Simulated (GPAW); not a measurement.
**Core-hole calculation of the Zn K edge in Zn on a Cd site in CdIn2Se4**

What would an atomic-resolution core-loss or X-ray measurement see at and around this defect? System: Zn on a Cd site in CdIn2Se4.

Main program and level: GPAW 26.7.0; X-ray absorption from dipole matrix elements to empty bands, plane-wave PAW PBE.

This is a report of a sequence of runs, with most program output left out.

## Step 1: Set-up

The cell holds 14 atoms: 4 In, 1 Zn, 1 Cd and 8 Se. Cell: a = 7.279 Å, b = 7.279 Å, c = 8.258 Å, α = 90.0°, β = 90.0°, γ = 69.1°. It derives from CdIn2Se4. Zn on a Cd site, neutral, in a 14-site supercell of CdIn2Se4.

As a file:

```xyz
14
Lattice="-2.9196 2.9196 5.9944 2.9196 -2.9196 5.9944 5.8393 5.8393 0.0000" Properties=species:S:1:pos:R:3 pbc="T T T"
In    2.9196    0.0000    2.9972
In    2.9196    5.8393    2.9972
In    0.0000    2.9196    2.9972
In    5.8393    2.9196    2.9972
Zn    0.0000    0.0000    5.9944
Cd    2.9196    2.9196    0.0000
Se   -1.5999    1.5999    4.5866
Se    4.2394    1.5999    4.5866
Se    1.5999    1.5999    7.4021
Se    4.5195    4.5195    1.4077
Se    1.5999   -1.5999    4.5866
Se    1.5999    4.2394    4.5866
Se    1.3197    1.3197    1.4077
Se    4.2394    4.2394    7.4021
```

## Step 2: Relaxation

The cell was built by hand, so its atoms are relaxed first: near-edge features follow bond lengths closely.

relax.py reads:

```python
import numpy as np
from ase import Atoms
from ase.parallel import parprint, paropen
from gpaw import GPAW, PW, FermiDirac, Mixer, MixerDif, setup_paths
from ase.optimize import BFGS

atoms = Atoms('In4ZnCdSe8',
    cell=[[-2.91963597, 2.91963597, 5.99435028],
     [2.91963597, -2.91963597, 5.99435028],
     [5.83927194, 5.83927194, 0]],
    scaled_positions=[[0, 0.5, 0.25],
     [0.5, 0, 0.75],
     [0.5, 0, 0.25],
     [0, 0.5, 0.75],
     [0.5, 0.5, 0],
     [0, 0, 0.5],
     [0.6565674, 0.1085921, 0],
     [0.1565674, 0.6085921, 0.5],
     [0.6174202, 0.6174202, 0.2739877],
     [0.1174202, 0.1174202, 0.7739877],
     [0.1085921, 0.6565674, 0],
     [0.6085921, 0.1565674, 0.5],
     [0.1174202, 0.1174202, 0.2260123],
     [0.6174202, 0.6174202, 0.7260123]],
    pbc=True)
atoms.calc = GPAW(legacy_gpaw=True, mode=PW(400, force_complex_dtype=True), xc='PBE', setups={},
    kpts={'size': (3, 3, 2), 'gamma': True}, occupations=FermiDirac(0.08),
    charge=0, mixer=Mixer(0.1, 5, 50), maxiter=150,
    convergence={'density': 0.0001, 'eigenstates': 1e-6}, txt='relax.txt')
steps = []
opt = BFGS(atoms, logfile='-')
opt.attach(lambda: steps.append([atoms.get_potential_energy(), float(np.linalg.norm(atoms.get_forces(), axis=1).max())]))
done = opt.run(fmax=0.06, steps=35)
out = dict(done=bool(done), steps=steps, frac=atoms.get_scaled_positions().tolist())
import json
with paropen('out.json', 'w') as f:
    json.dump(out, f)
```

Run with:

```console
$ OMP_NUM_THREADS=1 mpirun -n 4 gpaw python relax.py
```

Elapsed: 3.2 min, on 4 MPI ranks of Arm Neoverse V1, shared host; peak memory 0.33 GiB; 13 min of CPU time.

In 9 steps the energy fell by 258 meV (energies extrapolated to zero smearing) and the largest force to 0.045 eV/Å. Atom 9 (Se; the text counts from 1, the script from 0) is among those that moved most, by 0.16 Å.

## Step 3: The field without a hole

A plain self-consistent run shows whether there is a gap, which decides the set-up of the core-hole run.

scf.py reads:

```python
import numpy as np
from ase import Atoms
from ase.parallel import parprint, paropen
from gpaw import GPAW, PW, FermiDirac, Mixer, MixerDif, setup_paths
from gpaw.test import gen
setup_paths.insert(0, '.')
gen('Zn', name='nch1s', xcname='PBE', corehole=(1, 0, 0), write_xml=True)
from gpaw.mpi import world
world.barrier()

atoms = Atoms('In4ZnCdSe8',
    cell=[[-2.91963597, 2.91963597, 5.99435028],
     [2.91963597, -2.91963597, 5.99435028],
     [5.83927194, 5.83927194, 0]],
    scaled_positions=[[0.0001751, 0.4998643, 0.2462806],
     [0.4998643, 0.0001751, 0.7537194],
     [0.4998643, 0.0001751, 0.2462806],
     [0.0001751, 0.4998643, 0.7537194],
     [0.4990899, 0.4990899, 0],
     [0.0001915, 0.0001915, 0.5],
     [0.650503, 0.1308173, 0],
     [0.1567951, 0.6065221, 0.5],
     [0.612679, 0.612679, 0.2563339],
     [0.1153284, 0.1153284, 0.7770662],
     [0.1308173, 0.650503, 0],
     [0.6065221, 0.1567951, 0.5],
     [0.1153284, 0.1153284, 0.2229338],
     [0.612679, 0.612679, 0.7436661]],
    pbc=True)
atoms.calc = calc = GPAW(legacy_gpaw=True, mode=PW(400, force_complex_dtype=True), xc='PBE', setups={4: 'nch1s'},
    kpts={'size': (3, 3, 3), 'gamma': True}, occupations=FermiDirac(0.05),
    charge=0, mixer=Mixer(0.1, 5, 50), maxiter=150,
    convergence={'density': 0.0001, 'eigenstates': 1e-6}, txt='scf.txt')
energy = atoms.get_potential_energy() + calc.get_reference_energy()
ef = calc.get_fermi_level()
out = dict(energy=energy, fermi=ef, forces=atoms.get_forces().tolist())
parprint(f'all-electron energy {energy:.4f} eV, Fermi level {ef:.4f} eV')
ev = np.array([[calc.get_eigenvalues(k, s) for k in range(len(calc.get_ibz_k_points()))] for s in range(calc.get_number_of_spins())])
out['homo'], out['lumo'], out['counts'] = ev[ev < ef].max(), ev[ev > ef].min(), sorted(set((ev < ef).sum((0, 2)).tolist()))
out['filled'] = (ev[:, 0] < ef).sum(1).tolist()
import json
with paropen('out.json', 'w') as f:
    json.dump(out, f)
```

Run with:

```console
$ OMP_NUM_THREADS=1 mpirun -n 4 gpaw python scf.py
```

Wall time 41 s (4 MPI ranks); peak memory 0.33 GiB.

The mesh shows a gap of 0.78 eV. The excited electron is kept all the same, which keeps the cell neutral.

## Step 4: Reference energy of the cell

The photon energy needs a difference of total energies, so the cell and mesh of the coming hole run are first run without a hole.

scf.py: that of step 3 with these lines changed.

```diff
@@ -30,3 +30,3 @@
 atoms.calc = calc = GPAW(legacy_gpaw=True, mode=PW(400, force_complex_dtype=True), xc='PBE', setups={4: 'nch1s'},
-    kpts={'size': (3, 3, 3), 'gamma': True}, occupations=FermiDirac(0.05),
+    kpts={'size': (2, 2, 2), 'gamma': True}, occupations=FermiDirac(0.02),
     charge=0, mixer=Mixer(0.1, 5, 50), maxiter=150,
```

It took 34 s on 4 MPI ranks; peak memory 0.27 GiB; 2.3 min of CPU time.

Reference energy: -1369812.825 eV with the cores included.

## Step 5: Spectrum with XCH, Zn atom 5

The holes are 7.3 Å apart. In GPAW the data set carries the hole's charge, so charge=0 means a charged cell and charge=-1 a neutral one. The excited electron is kept in the cell, where it fills the lowest empty states and screens the hole. After the field has converged, empty bands are computed with the density fixed and the dipole matrix elements are summed.

The absorber has 2 Se at 2.51 Å and 2 Se at 2.52 Å (tetrahedral; the defect atom itself).

xas.py reads:

```python
import numpy as np
from ase import Atoms
from ase.parallel import parprint, paropen
from gpaw import GPAW, PW, FermiDirac, Mixer, MixerDif, setup_paths
from gpaw.test import gen
setup_paths.insert(0, '.')
gen('Zn', name='fch1s', xcname='PBE', corehole=(1, 0, 1), write_xml=True)
from gpaw.mpi import world
world.barrier()

atoms = Atoms('In4ZnCdSe8',
    cell=[[-2.91963597, 2.91963597, 5.99435028],
     [2.91963597, -2.91963597, 5.99435028],
     [5.83927194, 5.83927194, 0]],
    scaled_positions=[[0.0001751, 0.4998643, 0.2462806],
     [0.4998643, 0.0001751, 0.7537194],
     [0.4998643, 0.0001751, 0.2462806],
     [0.0001751, 0.4998643, 0.7537194],
     [0.4990899, 0.4990899, 0],
     [0.0001915, 0.0001915, 0.5],
     [0.650503, 0.1308173, 0],
     [0.1567951, 0.6065221, 0.5],
     [0.612679, 0.612679, 0.2563339],
     [0.1153284, 0.1153284, 0.7770662],
     [0.1308173, 0.650503, 0],
     [0.6065221, 0.1567951, 0.5],
     [0.1153284, 0.1153284, 0.2229338],
     [0.612679, 0.612679, 0.7436661]],
    pbc=True)
atoms.calc = calc = GPAW(legacy_gpaw=True, mode=PW(400, force_complex_dtype=True), xc='PBE', setups={4: 'fch1s'},
    kpts={'size': (2, 2, 2), 'gamma': True}, occupations=FermiDirac(0.04),
    charge=-1, mixer=Mixer(0.1, 5, 50), maxiter=150,
    convergence={'density': 0.0001, 'eigenstates': 1e-6}, txt='scf.txt')
energy = atoms.get_potential_energy() + calc.get_reference_energy()
ef = calc.get_fermi_level()
out = dict(energy=energy, fermi=ef, forces=atoms.get_forces().tolist())
parprint(f'all-electron energy {energy:.4f} eV, Fermi level {ef:.4f} eV')
ev = np.array([[calc.get_eigenvalues(k, s) for k in range(len(calc.get_ibz_k_points()))] for s in range(calc.get_number_of_spins())])
out['homo'], out['lumo'], out['counts'] = ev[ev < ef].max(), ev[ev > ef].min(), sorted(set((ev < ef).sum((0, 2)).tolist()))
out['filled'] = (ev[:, 0] < ef).sum(1).tolist()

from ase.units import Ha
from gpaw.xas import dipole_matrix_elements
nb = int(calc.get_number_of_electrons() / 2) + 191
top, nb = nb, nb + 8 + nb // 12
nscf = calc.fixed_density(kpts={'size': (2, 2, 2), 'gamma': True}, nbands=nb,
    convergence={'bands': top, 'eigenstates': 5e-3}, maxiter=60, txt='nscf.txt')
cell = atoms.cell.array
ops = [cell.T @ U.T @ np.linalg.inv(cell.T) for U in nscf.wfs.kd.symmetry.op_scc]
filled = [62]  # bands filled in the ground state, by spin
E = np.arange(-6, 28, 0.1)
fwhm = np.interp(E, [4, 25], [1.67, 3.5])
Y, X, zero, highest = 0, 0, 1e9, 1e9
for spin in range(nscf.get_number_of_spins()):
    wfs = nscf.wfs
    mine = wfs.bd.get_slice()  # this rank's bands
    A = dipole_matrix_elements(wfs.setups[4])
    eps = np.zeros((wfs.kd.nibzkpts, nb))
    d = np.zeros((3, A.shape[1], wfs.kd.nibzkpts, nb), complex)
    for kpt in wfs.kpt_u:
        if kpt.s == spin and 4 in kpt.P_ani:
            eps[kpt.k, mine] = kpt.eps_n * Ha
            d[:, :, kpt.k, mine] = (kpt.weight * wfs.nspins / 2) ** 0.5 * np.inner(A, kpt.P_ani[4])
    world.sum(eps)
    world.sum(d)
    T = np.einsum('amkn,bmkn->abkn', d, d.conj()).real
    T = sum(np.einsum('ai,ijkn,bj->abkn', R, T, R) for R in ops) / len(ops)
    empty = np.ones_like(eps, bool) & (np.arange(nb) >= filled[spin])
    zero, highest = min(zero, eps[empty].min()), min(highest, eps[:, top - 1].min())
    lines = [(eps, T, empty)] if spin == 0 else lines + [(eps, T, empty)]
for eps, T, empty in lines:
    f = np.einsum('aakn->akn', T).reshape(3, -1)
    x = eps.ravel() - zero
    w = np.interp(x, E, fwhm) / 2.35482
    g = np.exp(-0.5 * ((E[:, None] - x) / w) ** 2) / (w * (2 * np.pi) ** 0.5)
    Y = Y + (f * empty.ravel()) @ g.T
    X = X + (f * ~empty.ravel()) @ g.T
out.update(E=E.round(2).tolist(), xas=Y.tolist(), xes=X.tolist(), zero=zero, valid=highest - zero, nk=len(eps), nb=nb)
for i in range(0, len(E), 10):
    parprint(f'{E[i]:7.2f}', *(f'{v:10.3e}' for v in Y[:, i]))
import json
with paropen('out.json', 'w') as f:
    json.dump(out, f)
```

Run with:

```console
$ OMP_NUM_THREADS=1 mpirun -n 4 gpaw python xas.py
```

Run time: 2.1 min. Hardware: 4 MPI ranks; peak memory 0.4 GiB.

The Zn K spectrum, Zn atom 5, excited-electron core hole (neutral cell) (energy from the bottom of the conduction band, which holds the excited electron; intensity scaled to a mean of 1 over the first 20 eV):

```csv
E (eV),isotropic,ε ∥ x,ε ∥ z
-2.00,0.00,0.00,0.00
-1.25,0.00,0.00,0.00
-0.50,0.01,0.01,0.00
0.25,0.04,0.05,0.02
1.00,0.15,0.20,0.07
1.75,0.38,0.48,0.17
2.50,0.70,0.81,0.47
3.25,1.29,1.18,1.51
4.00,1.99,1.53,2.92
4.75,2.20,1.77,3.06
5.50,1.83,1.86,1.78
6.25,1.37,1.72,0.66
7.00,1.03,1.40,0.31
7.75,0.91,1.15,0.41
8.50,0.91,1.01,0.71
9.25,0.98,0.95,1.06
10.00,1.11,0.98,1.37
10.75,1.19,1.04,1.50
11.50,1.18,1.06,1.41
12.25,1.11,1.04,1.23
13.00,0.98,0.97,0.99
13.75,0.81,0.86,0.71
14.50,0.66,0.73,0.53
15.25,0.61,0.66,0.51
16.00,0.68,0.71,0.63
16.75,0.85,0.86,0.82
17.50,0.97,0.97,0.98
18.25,0.98,0.96,1.03
19.00,0.91,0.87,0.99
19.75,0.82,0.80,0.87
20.50,0.75,0.76,0.74
21.25,0.71,0.74,0.64
22.00,0.70,0.73,0.64
22.75,0.75,0.75,0.74
23.50,0.84,0.83,0.87
24.25,0.93,0.93,0.93
25.00,0.97,1.00,0.92
25.75,0.98,1.02,0.89
26.50,0.96,0.98,0.92
27.25,0.94,0.91,1.02
```

Main maxima below 27 eV (height): 4.6 eV (2.22), 11.0 eV (1.20), 18.0 eV (0.99) and 25.4 eV (0.98). A K edge sees empty p states on the absorber.

The total-energy difference is 9691.74 eV. One term is added: -30.96 eV, since the hole is spin-paired here and a spin-polarised one costs that much less in the free atom (computed apart). The photon energy is then 9660.78 eV. The tabulated edge of the element is 9659 eV. The functional leaves an error of a few eV in such absolute values.

## Step 6: Cell without a hole, the energy reference

The absorbing element, whose data set is made anew, changes for the next run, so it gets a reference energy of its own.

scf.py: that of step 4 with these lines changed.

```diff
@@ -6,3 +6,3 @@
 setup_paths.insert(0, '.')
-gen('Zn', name='nch1s', xcname='PBE', corehole=(1, 0, 0), write_xml=True)
+gen('Se', name='nch1s', xcname='PBE', corehole=(1, 0, 0), write_xml=True)
 from gpaw.mpi import world
@@ -29,3 +29,3 @@
     pbc=True)
-atoms.calc = calc = GPAW(legacy_gpaw=True, mode=PW(400, force_complex_dtype=True), xc='PBE', setups={4: 'nch1s'},
+atoms.calc = calc = GPAW(legacy_gpaw=True, mode=PW(400, force_complex_dtype=True), xc='PBE', setups={8: 'nch1s'},
     kpts={'size': (2, 2, 2), 'gamma': True}, occupations=FermiDirac(0.02),
```

Run with:

```console
$ OMP_NUM_THREADS=1 mpirun -n 4 gpaw python scf.py
```

Elapsed: 33 s, on 4 MPI ranks; peak memory 0.27 GiB.

Reference energy: -1369812.825 eV with the cores included.

## Step 7: Spectrum with XCH, Se atom 9

The holes are 7.3 Å apart. The excited electron is kept in the cell, where it fills the lowest empty states and screens the hole. After the field has converged, empty bands are computed with the density fixed and the dipole matrix elements are summed.

The absorber has 1 Zn at 2.52 Å and 2 In at 2.64 Å (distorted pyramidal; 2.5 Å from the defect atom).

xas.py: that of step 5 with these lines changed.

```diff
@@ -6,3 +6,3 @@
 setup_paths.insert(0, '.')
-gen('Zn', name='fch1s', xcname='PBE', corehole=(1, 0, 1), write_xml=True)
+gen('Se', name='fch1s', xcname='PBE', corehole=(1, 0, 1), write_xml=True)
 from gpaw.mpi import world
@@ -29,3 +29,3 @@
     pbc=True)
-atoms.calc = calc = GPAW(legacy_gpaw=True, mode=PW(400, force_complex_dtype=True), xc='PBE', setups={4: 'fch1s'},
+atoms.calc = calc = GPAW(legacy_gpaw=True, mode=PW(400, force_complex_dtype=True), xc='PBE', setups={8: 'fch1s'},
     kpts={'size': (2, 2, 2), 'gamma': True}, occupations=FermiDirac(0.04),
@@ -51,3 +51,3 @@
 E = np.arange(-6, 28, 0.1)
-fwhm = np.interp(E, [4, 25], [1.67, 3.5])
+fwhm = np.interp(E, [4, 25], [2.33, 3.5])
 Y, X, zero, highest = 0, 0, 1e9, 1e9
@@ -56,3 +56,3 @@
     mine = wfs.bd.get_slice()  # this rank's bands
-    A = dipole_matrix_elements(wfs.setups[4])
+    A = dipole_matrix_elements(wfs.setups[8])
     eps = np.zeros((wfs.kd.nibzkpts, nb))
@@ -60,5 +60,5 @@
     for kpt in wfs.kpt_u:
-        if kpt.s == spin and 4 in kpt.P_ani:
+        if kpt.s == spin and 8 in kpt.P_ani:
             eps[kpt.k, mine] = kpt.eps_n * Ha
-            d[:, :, kpt.k, mine] = (kpt.weight * wfs.nspins / 2) ** 0.5 * np.inner(A, kpt.P_ani[4])
+            d[:, :, kpt.k, mine] = (kpt.weight * wfs.nspins / 2) ** 0.5 * np.inner(A, kpt.P_ani[8])
     world.sum(eps)
```

Run with:

```console
$ OMP_NUM_THREADS=1 mpirun -n 4 gpaw python xas.py
```

It took 2 min on 4 MPI ranks; peak memory 0.41 GiB.

The Se K spectrum, Se atom 9, excited-electron core hole (neutral cell) (energy from the bottom of the conduction band, which holds the excited electron; intensity scaled to a mean of 1 over the first 20 eV):

```csv
E (eV),isotropic,ε ∥ x,ε ∥ z
-2.0,0.01,0.00,0.01
-1.0,0.06,0.04,0.10
0.0,0.34,0.28,0.45
1.0,0.94,0.86,1.09
2.0,1.34,1.27,1.47
3.0,1.29,1.24,1.40
4.0,1.25,1.23,1.27
5.0,1.15,1.22,1.03
6.0,1.05,1.11,0.92
7.0,1.04,1.03,1.05
8.0,1.04,1.00,1.12
9.0,1.01,0.99,1.05
10.0,0.94,0.95,0.92
11.0,0.81,0.85,0.73
12.0,0.74,0.77,0.68
13.0,0.80,0.77,0.85
14.0,0.87,0.80,0.99
15.0,0.90,0.86,0.98
16.0,0.99,0.99,0.98
17.0,1.08,1.11,1.02
18.0,1.06,1.12,0.94
19.0,0.97,1.02,0.85
20.0,0.91,0.92,0.90
21.0,0.88,0.84,0.96
22.0,0.86,0.82,0.95
23.0,0.89,0.88,0.91
24.0,1.03,1.06,0.98
25.0,1.19,1.23,1.13
26.0,1.23,1.25,1.18
27.0,1.12,1.13,1.10
```

Main maxima below 27 eV (height): 2.2 eV (1.35), 17.4 eV (1.09) and 25.6 eV (1.23). 

The energy difference (zero at 12693 eV) isn't read as a photon energy: for so heavy an absorber the terms left out (the hole's spin, the functional's error) amount to tens of eV or more.

## Step 8: Spectrum with XCH, Se atom 13

The absorber has 2 In at 2.63 Å and 1 Cd at 2.67 Å (distorted pyramidal; 4.7 Å from the defect atom).

xas.py: that of step 7 with these lines changed.

```diff
@@ -29,3 +29,3 @@
     pbc=True)
-atoms.calc = calc = GPAW(legacy_gpaw=True, mode=PW(400, force_complex_dtype=True), xc='PBE', setups={8: 'fch1s'},
+atoms.calc = calc = GPAW(legacy_gpaw=True, mode=PW(400, force_complex_dtype=True), xc='PBE', setups={12: 'fch1s'},
     kpts={'size': (2, 2, 2), 'gamma': True}, occupations=FermiDirac(0.04),
@@ -56,3 +56,3 @@
     mine = wfs.bd.get_slice()  # this rank's bands
-    A = dipole_matrix_elements(wfs.setups[8])
+    A = dipole_matrix_elements(wfs.setups[12])
     eps = np.zeros((wfs.kd.nibzkpts, nb))
@@ -60,5 +60,5 @@
     for kpt in wfs.kpt_u:
-        if kpt.s == spin and 8 in kpt.P_ani:
+        if kpt.s == spin and 12 in kpt.P_ani:
             eps[kpt.k, mine] = kpt.eps_n * Ha
-            d[:, :, kpt.k, mine] = (kpt.weight * wfs.nspins / 2) ** 0.5 * np.inner(A, kpt.P_ani[8])
+            d[:, :, kpt.k, mine] = (kpt.weight * wfs.nspins / 2) ** 0.5 * np.inner(A, kpt.P_ani[12])
     world.sum(eps)
```

Elapsed: 2 min, on 4 MPI ranks; peak memory 0.41 GiB; 8 min of CPU time.

The Se K spectrum, Se atom 13, excited-electron core hole (neutral cell) (energy from the bottom of the conduction band, which holds the excited electron; intensity scaled to a mean of 1 over the first 20 eV):

```csv
E (eV),isotropic,ε ∥ x,ε ∥ z
-2.0,0.00,0.00,0.01
-1.0,0.05,0.04,0.08
0.0,0.31,0.27,0.37
1.0,0.91,0.89,0.95
2.0,1.40,1.40,1.39
3.0,1.41,1.38,1.45
4.0,1.29,1.25,1.36
5.0,1.13,1.15,1.10
6.0,0.99,1.01,0.96
7.0,0.95,0.91,1.02
8.0,0.96,0.93,1.01
9.0,0.95,0.96,0.94
10.0,0.94,0.97,0.88
11.0,0.88,0.94,0.76
12.0,0.80,0.85,0.70
13.0,0.82,0.80,0.84
14.0,0.85,0.79,0.97
15.0,0.86,0.82,0.95
16.0,0.95,0.95,0.97
17.0,1.08,1.09,1.06
18.0,1.08,1.11,1.04
19.0,1.01,1.03,0.96
20.0,0.94,0.94,0.94
21.0,0.89,0.86,0.94
22.0,0.84,0.81,0.89
23.0,0.87,0.88,0.86
24.0,1.03,1.07,0.96
25.0,1.21,1.25,1.13
26.0,1.25,1.27,1.21
27.0,1.13,1.13,1.13
```

Main maxima below 27 eV (height): 2.4 eV (1.44), 17.6 eV (1.10) and 25.6 eV (1.26). 

## Step 9: The sites side by side

```csv
atom,surroundings,onset shift (eV),energy of the highest intensity below 24 eV
9,1 Zn at 2.52 Å and 2 In at 2.64 Å (distorted pyramidal; 2.5 Å from the defect atom),+0.00,2.2
13,2 In at 2.63 Å and 1 Cd at 2.67 Å (distorted pyramidal; 4.7 Å from the defect atom),-0.04,2.4
```

On one energy scale, from the first site's zero:

```csv
E (eV),atom 9,atom 13
-2.0,0.01,0.01
-1.0,0.06,0.06
0.0,0.34,0.32
1.0,0.94,0.93
2.0,1.34,1.40
3.0,1.29,1.40
4.0,1.25,1.29
5.0,1.15,1.13
6.0,1.05,0.99
7.0,1.04,0.95
8.0,1.04,0.96
9.0,1.01,0.95
10.0,0.94,0.94
11.0,0.81,0.88
12.0,0.74,0.80
13.0,0.80,0.82
14.0,0.87,0.85
15.0,0.90,0.86
16.0,0.99,0.96
17.0,1.08,1.08
18.0,1.06,1.08
19.0,0.97,1.00
20.0,0.91,0.94
21.0,0.88,0.88
22.0,0.86,0.84
23.0,0.89,0.88
24.0,1.03,1.04
25.0,1.19,1.22
26.0,1.23,1.25
27.0,1.12,1.13
```

## Step 10: Outcome

```yaml
absorber_and_edge: Zn K, atom 5 of the ground-state input (counted from 1)
surroundings: 2 Se at 2.51 Å and 2 Se at 2.52 Å (tetrahedral; the defect atom itself)
highest_intensity_below_24_ev: 4.6 eV above the zero, height 2.22
photon_energy_of_the_zero_with_the_added_terms: 9660.8 eV (raw 9691.7 eV; uncertain by a few eV)
```

The Zn K edge of atom 5, with 2 Se at 2.51 Å and 2 Se at 2.52 Å (tetrahedral; the defect atom itself), has its highest intensity of the first 24 eV at 4.6 eV above the zero, near 9665 eV in photon energy (uncertain by a few eV), 2.2 times the mean level of the first 20 eV (Gaussian full width 1.67 eV up to 4 eV, rising linearly to 3.5 eV at 25 eV). The Se K spectra of the 2 sites differ in shape by up to 5 % r.m.s. after the best shift, and their zeros spread over 0.04 eV. At the Zn K edge of atom 5 polarisation matters most near 4.4 eV, where the curves differ by 1.6 on this scale. The script folds with a Gaussian, whereas the core hole's own line is a Lorentzian, so the onset is too steep and the first peak too high. In so small a cell the defects form an ordered array, and no site is far from one. The mesh is coarse (0.46 Å⁻¹ between points), so small maxima may be mesh ripples. Lifetime broadening is put in by hand, and intensities beyond about 20 eV depend on it and on the partial waves; weight that the partial waves miss at high energy is lost.

[Logs are printed without paths, hosts, clocks, repeated set-up lines and the standing remarks that a program may print on its own settings, such as how far it seeks lower states.]

[Hosts, paths, dates, database ids (printed as entryN), source tags and the programs' standing remarks are cut or masked in the printed files.]

[Lists of maxima count a maximum above −3 eV only where it reaches 4 % of the highest in the window and stands out from its surroundings by 2 % of it (1.5 % where it reaches 55 %); shoulders and weaker maxima are passed over, and of the rest the first, up to two pre-edge ones and the few strongest are named.]
